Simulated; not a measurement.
## AlFe3C: which magnetic order is lowest

Aim: find out whether AlFe3C carries moments, and which collinear order costs least.

Program: an electronic-structure code. Level of theory: PBEsol; plane-wave spin-polarised DFT, collinear, default PAW files, self-consistent single point. Results are calculated unless marked as measured.

Most raw output is cut from this account.

### 1. The structure

It takes space group Pm-3m (No. 221, cubic). Conventional cell: a = 3.790 Å, b = 3.790 Å, c = 3.790 Å, α = 90.00°, β = 90.00°, γ = 90.00°. Al has 12 Fe at 2.68 Å nearest. Nearest to Fe lie 2 C at 1.89 Å and 4 Al at 2.68 Å and 8 Fe at 2.68 Å. C has 6 Fe at 1.89 Å nearest. Farther neighbours are not listed.

### 2. Run 1 (ferro +++)

The first start has every moment pointing the same way.

input.yaml reads:

```yaml
crystal:
  lattice:
    - [3.78977536, 0.0, 0.0]
    - [0.0, 3.78977536, 0.0]
    - [0.0, 0.0, 3.78977536]
  atoms:
    - { symbol: Al, position: [0.0, 0.0, 0.0] }
    - { symbol: Fe, position: [0.0, 0.5, 0.5], spin: 2.8 }
    - { symbol: Fe, position: [0.5, 0.5, 0.0], spin: 2.8 }
    - { symbol: Fe, position: [0.5, 0.0, 0.5], spin: 2.8 }
    - { symbol: C, position: [0.5, 0.5, 0.5] }
magnetization:
  spin_polarized: true
kpoints:
  mp_grid: { grid: [10, 10, 10] }
hamiltonian:
  xc: pbesol
scf:
  occupations: { method: fermi_dirac, width: 0.1 }
  lower_state_search: "off"
checkpoint:
  write: ground.run
  compress: false
  write_wavefunctions: false
  write_every: 100000
```

Started as:

```bash
$ dft run input.yaml --threads 4 --pin off --max-ram 8192MiB --backend cpu --events-out ev --progress --plain --runs-dir out
```

Elapsed: 6 s, on 4 threads of Intel Xeon 6975P-C (Granite Rapids), shared host; peak memory 0.53 GiB; 20 s of CPU time.

Site moment by atom:

```
atom  site moment (μB)
 Al1             -0.08
 Fe2              1.01
 Fe3              1.01
 Fe4              1.01
  C5             -0.09
```

The run ends ferromagnetic, with moments up to 1.01 μB.

### 3. Start 2: ferri ++−

Now an order with opposed moments, at the same cutoff and smearing.

Edit input.yaml of step 2 so:

```diff
@@ -9,3 +9,3 @@
     - { symbol: Fe, position: [0.5, 0.5, 0.0], spin: 2.8 }
-    - { symbol: Fe, position: [0.5, 0.0, 0.5], spin: 2.8 }
+    - { symbol: Fe, position: [0.5, 0.0, 0.5], spin: -2.8 }
     - { symbol: C, position: [0.5, 0.5, 0.5] }
```

It took 22 s on 4 threads; peak memory 0.69 GiB; 79 s of CPU time.

Site moment by atom:

```
atom  site moment (μB)
 Al1             -0.08
 Fe2              1.01
 Fe3              1.01
 Fe4              1.01
  C5             -0.09
```

The run ends ferromagnetic, with moments up to 1.01 μB; some typed moments turned over.

### 4. Start 3: antiferro q=(0,1/2,1/2) +−+−+−

Wavevectors q are in fractions of the reciprocal vectors of the first cell as typed.

This order needs a doubled cell of 10 atoms.

input.yaml, the sections that differ from step 3:

```yaml
crystal:
  lattice:
    - [3.78977536, 0.0, 0.0]
    - [0.0, 7.57955072, 0.0]
    - [0.0, 3.78977536, 3.78977536]
  atoms:
    - { symbol: Al, position: [0.0, 0.0, 0.0] }
    - { symbol: Al, position: [0.0, 0.5, 0.0] }
    - { symbol: Fe, position: [0.0, 0.0, 0.5], spin: 2.8 }
    - { symbol: Fe, position: [0.0, 0.5, 0.5], spin: -2.8 }
    - { symbol: Fe, position: [0.5, 0.25, 0.0], spin: 2.8 }
    - { symbol: Fe, position: [0.5, 0.75, 0.0], spin: -2.8 }
    - { symbol: Fe, position: [0.5, 0.75, 0.5], spin: 2.8 }
    - { symbol: Fe, position: [0.5, 0.25, 0.5], spin: -2.8 }
    - { symbol: C, position: [0.5, 0.0, 0.5] }
    - { symbol: C, position: [0.5, 0.5, 0.5] }
kpoints:
  mp_grid: { grid: [10, 5, 10] }
# magnetization, hamiltonian, scf, checkpoint: as in step 3
```

Elapsed: 35 s, on 4 threads; peak memory 1.3 GiB.

Site moment by atom:

```csv
atom,site moment (μB)
Al1,0.00
Al2,0.00
Fe3,1.20
Fe4,-1.20
Fe5,0.64
Fe6,-0.64
Fe7,0.64
Fe8,-0.64
C9,-0.02
C10,0.02
```

The run ends antiferromagnetic, with moments up to 1.20 μB, 9.89 meV an atom above the first run in free energy.

### 5. Start 4: antiferro q=(1/2,1/2,1/2) +−+−+−

The density is converged from the given moments; the state reached depends on that start.

The cell is doubled to 10 atoms to hold this order.

This run holds the same structure in another cell (a 3.790 → 7.580 Å, b 7.580 → 5.360 Å, α 45.0 → 60.0°, β 90.0 → 45.0°, γ 90.0 → 45.0°).

input.yaml, the sections that differ from step 4:

```yaml
crystal:
  lattice:
    - [7.57955072, 0.0, 0.0]
    - [3.78977536, 3.78977536, 0.0]
    - [3.78977536, 0.0, 3.78977536]
  atoms:
    - { symbol: Al, position: [0.0, 0.0, 0.0] }
    - { symbol: Al, position: [0.5, 0.0, 0.0] }
    - { symbol: Fe, position: [0.5, 0.5, 0.5], spin: 2.8 }
    - { symbol: Fe, position: [0.0, 0.5, 0.5], spin: -2.8 }
    - { symbol: Fe, position: [0.0, 0.5, 0.0], spin: 2.8 }
    - { symbol: Fe, position: [0.5, 0.5, 0.0], spin: -2.8 }
    - { symbol: Fe, position: [0.0, 0.0, 0.5], spin: 2.8 }
    - { symbol: Fe, position: [0.5, 0.0, 0.5], spin: -2.8 }
    - { symbol: C, position: [0.75, 0.5, 0.5] }
    - { symbol: C, position: [0.25, 0.5, 0.5] }
kpoints:
  mp_grid: { grid: [5, 10, 10] }
# magnetization, hamiltonian, scf, checkpoint: as in step 4
```

Elapsed: 12 s, on 4 threads; peak memory 0.97 GiB.

The run ends antiferromagnetic, with moments up to 0.791 μB, 16.5 meV an atom above the first run in free energy.

### 6. Run 5 (antiferro q=(0,0,1/2) +−+−−+)

This order needs a doubled cell of 10 atoms.

This run holds the same structure in another cell (a 7.580 → 3.790 Å, b 5.360 → 3.790 Å, c 5.360 → 7.580 Å, α 60.0 → 90.0°, β 45.0 → 90.0°, γ 45.0 → 90.0°).

input.yaml, the sections that differ from step 5:

```yaml
crystal:
  lattice:
    - [3.78977536, 0.0, 0.0]
    - [0.0, 3.78977536, 0.0]
    - [0.0, 0.0, 7.57955072]
  atoms:
    - { symbol: Al, position: [0.0, 0.0, 0.0] }
    - { symbol: Al, position: [0.0, 0.0, 0.5] }
    - { symbol: Fe, position: [0.0, 0.5, 0.25], spin: 2.8 }
    - { symbol: Fe, position: [0.0, 0.5, 0.75], spin: -2.8 }
    - { symbol: Fe, position: [0.5, 0.5, 0.0], spin: 2.8 }
    - { symbol: Fe, position: [0.5, 0.5, 0.5], spin: -2.8 }
    - { symbol: Fe, position: [0.5, 0.0, 0.25], spin: -2.8 }
    - { symbol: Fe, position: [0.5, 0.0, 0.75], spin: 2.8 }
    - { symbol: C, position: [0.5, 0.5, 0.25] }
    - { symbol: C, position: [0.5, 0.5, 0.75] }
kpoints:
  mp_grid: { grid: [10, 10, 5] }
# magnetization, hamiltonian, scf, checkpoint: as in step 5
```

Wall time 23 s (4 threads); peak memory 0.93 GiB.

The run ends antiferromagnetic, with moments up to 0.871 μB, 11.6 meV an atom above the first run in free energy.

### 7. Start 6: antiferro q=(0,0,1/2) +−+−+−

This order needs a doubled cell of 10 atoms.

Edit input.yaml of step 6 so:

```diff
@@ -12,4 +12,4 @@
     - { symbol: Fe, position: [0.5, 0.5, 0.5], spin: -2.8 }
-    - { symbol: Fe, position: [0.5, 0.0, 0.25], spin: -2.8 }
-    - { symbol: Fe, position: [0.5, 0.0, 0.75], spin: 2.8 }
+    - { symbol: Fe, position: [0.5, 0.0, 0.25], spin: 2.8 }
+    - { symbol: Fe, position: [0.5, 0.0, 0.75], spin: -2.8 }
     - { symbol: C, position: [0.5, 0.5, 0.25] }
```

It took 29 s on 4 threads; peak memory 0.93 GiB.

The run ends antiferromagnetic, with moments up to 1.04 μB, 11.2 meV an atom above the first run in free energy.

### 8. Energies of the orders

Lowest of the starts tried; no proof of the ground state; «order kept» is no where a typed moment turned over or fell under 0.15 μB. Ranking, by row:

| typed order | final state | order kept | energy over the lowest (meV an atom) | energy (meV a magnetic atom) | largest moment (μB) | net moment (μB a cell) | atoms |
| --- | --- | --- | --- | --- | --- | --- | --- |
| ferro +++ | ferromagnetic | yes | 0 | 0 | 1.009 | 3.03 | 5 |
| ferri ++- | ferromagnetic | no | 0 | 0 | 1.009 | 3.03 | 5 |
| antiferro q=(0,1/2,1/2) +-+-+- | antiferromagnetic | yes | 9.892 | 16.49 | 1.196 | 0 | 10 |
| antiferro q=(0,0,1/2) +-+-+- | antiferromagnetic | yes | 11.22 | 18.69 | 1.039 | 0 | 10 |
| antiferro q=(0,0,1/2) +-+--+ | antiferromagnetic | yes | 11.58 | 19.3 | 0.871 | 0 | 10 |
| antiferro q=(1/2,1/2,1/2) +-+-+- | antiferromagnetic | yes | 16.47 | 27.45 | 0.791 | 0 | 10 |

### 9. Do the couplings give these energies?

Couplings from a run on the lowest state (constrained moments), the nearest shells, then any above a tenth of the largest J:

```
 pair  distance (Å)  mean J (meV)  range within the shell (meV)
Fe–Fe          2.68          4.72                             0
Fe–Fe          3.79        -0.639                          0.45
Fe–Fe          4.64         0.270                             0
Fe–Fe          5.36         -1.04                           2.2
Fe–Fe          5.99        0.0778                             0
Fe–Fe          6.56        0.0174                             0
Fe–Fe          7.09         0.142                             0
Fe–Fe          7.58        -0.110                          0.31
```

With E = −Σ J e·e over ordered pairs, summed pair by pair out to 8.04 Å, the orders cost (meV a magnetic atom):

```
                     typed order  self-consistent  from the couplings
                       ferro +++              0.0                 0.0
  antiferro q=(0,1/2,1/2) +-+-+-             16.5                24.2
    antiferro q=(0,0,1/2) +-+-+-             18.7                17.6
    antiferro q=(0,0,1/2) +-+--+             19.3                36.5
antiferro q=(1/2,1/2,1/2) +-+-+-             27.5                38.6
```

### 10. Summary of results

```json
{
  "lowest state found": "ferromagnetic (typed ferro +++)",
  "largest site moment in that state": "1.01 μB",
  "net moment a cell in that state": "3.03 μB",
  "next state": "antiferromagnetic, 16.5 meV a magnetic atom higher"
}
```

In words: Of the runs that finished, the ferromagnetic state from the start «ferro +++» lies lowest, with moments up to 1.01 μB, 16 meV a magnetic atom below the next, an antiferromagnetic state. 1 of 6 starts lost or turned typed moments, so their energies belong to the state reached, not the one typed. The couplings rank the orders otherwise than the self-consistent runs; why was not tested. These are free energies at a smearing of 0.1 eV; extrapolated to zero width the step to the next state is 20.9 meV a magnetic atom.

**Limits.** Only free energies at a smearing of 0.1 eV are compared; with states at the Fermi level the differences shift at zero width. Only 5 distinct collinear end states were compared; further patterns, canted and longer-period orders are not in the ranking. The cell is a computed entry of a database, at its computed volume; whether it is the phase that this substance takes at low temperature was not checked, so the results belong to this structure alone. The program's own search for lower states was off in the run that this rests on.

[Logs and program files are shortened in this print: banners, set-up blocks, solver, clock and traceback lines can be left out without a mark of their own.]

[Logs are printed without paths, hosts, clocks, repeated set-up lines and the standing remarks that a program may print on its own settings, such as how far it seeks lower states.]

[Hosts, paths, dates, database ids (printed as entryN), source tags and the programs' standing remarks are cut or masked in the printed files.]

[Where a cell is said to come from a database of computed structures, the database is the Materials Project.]
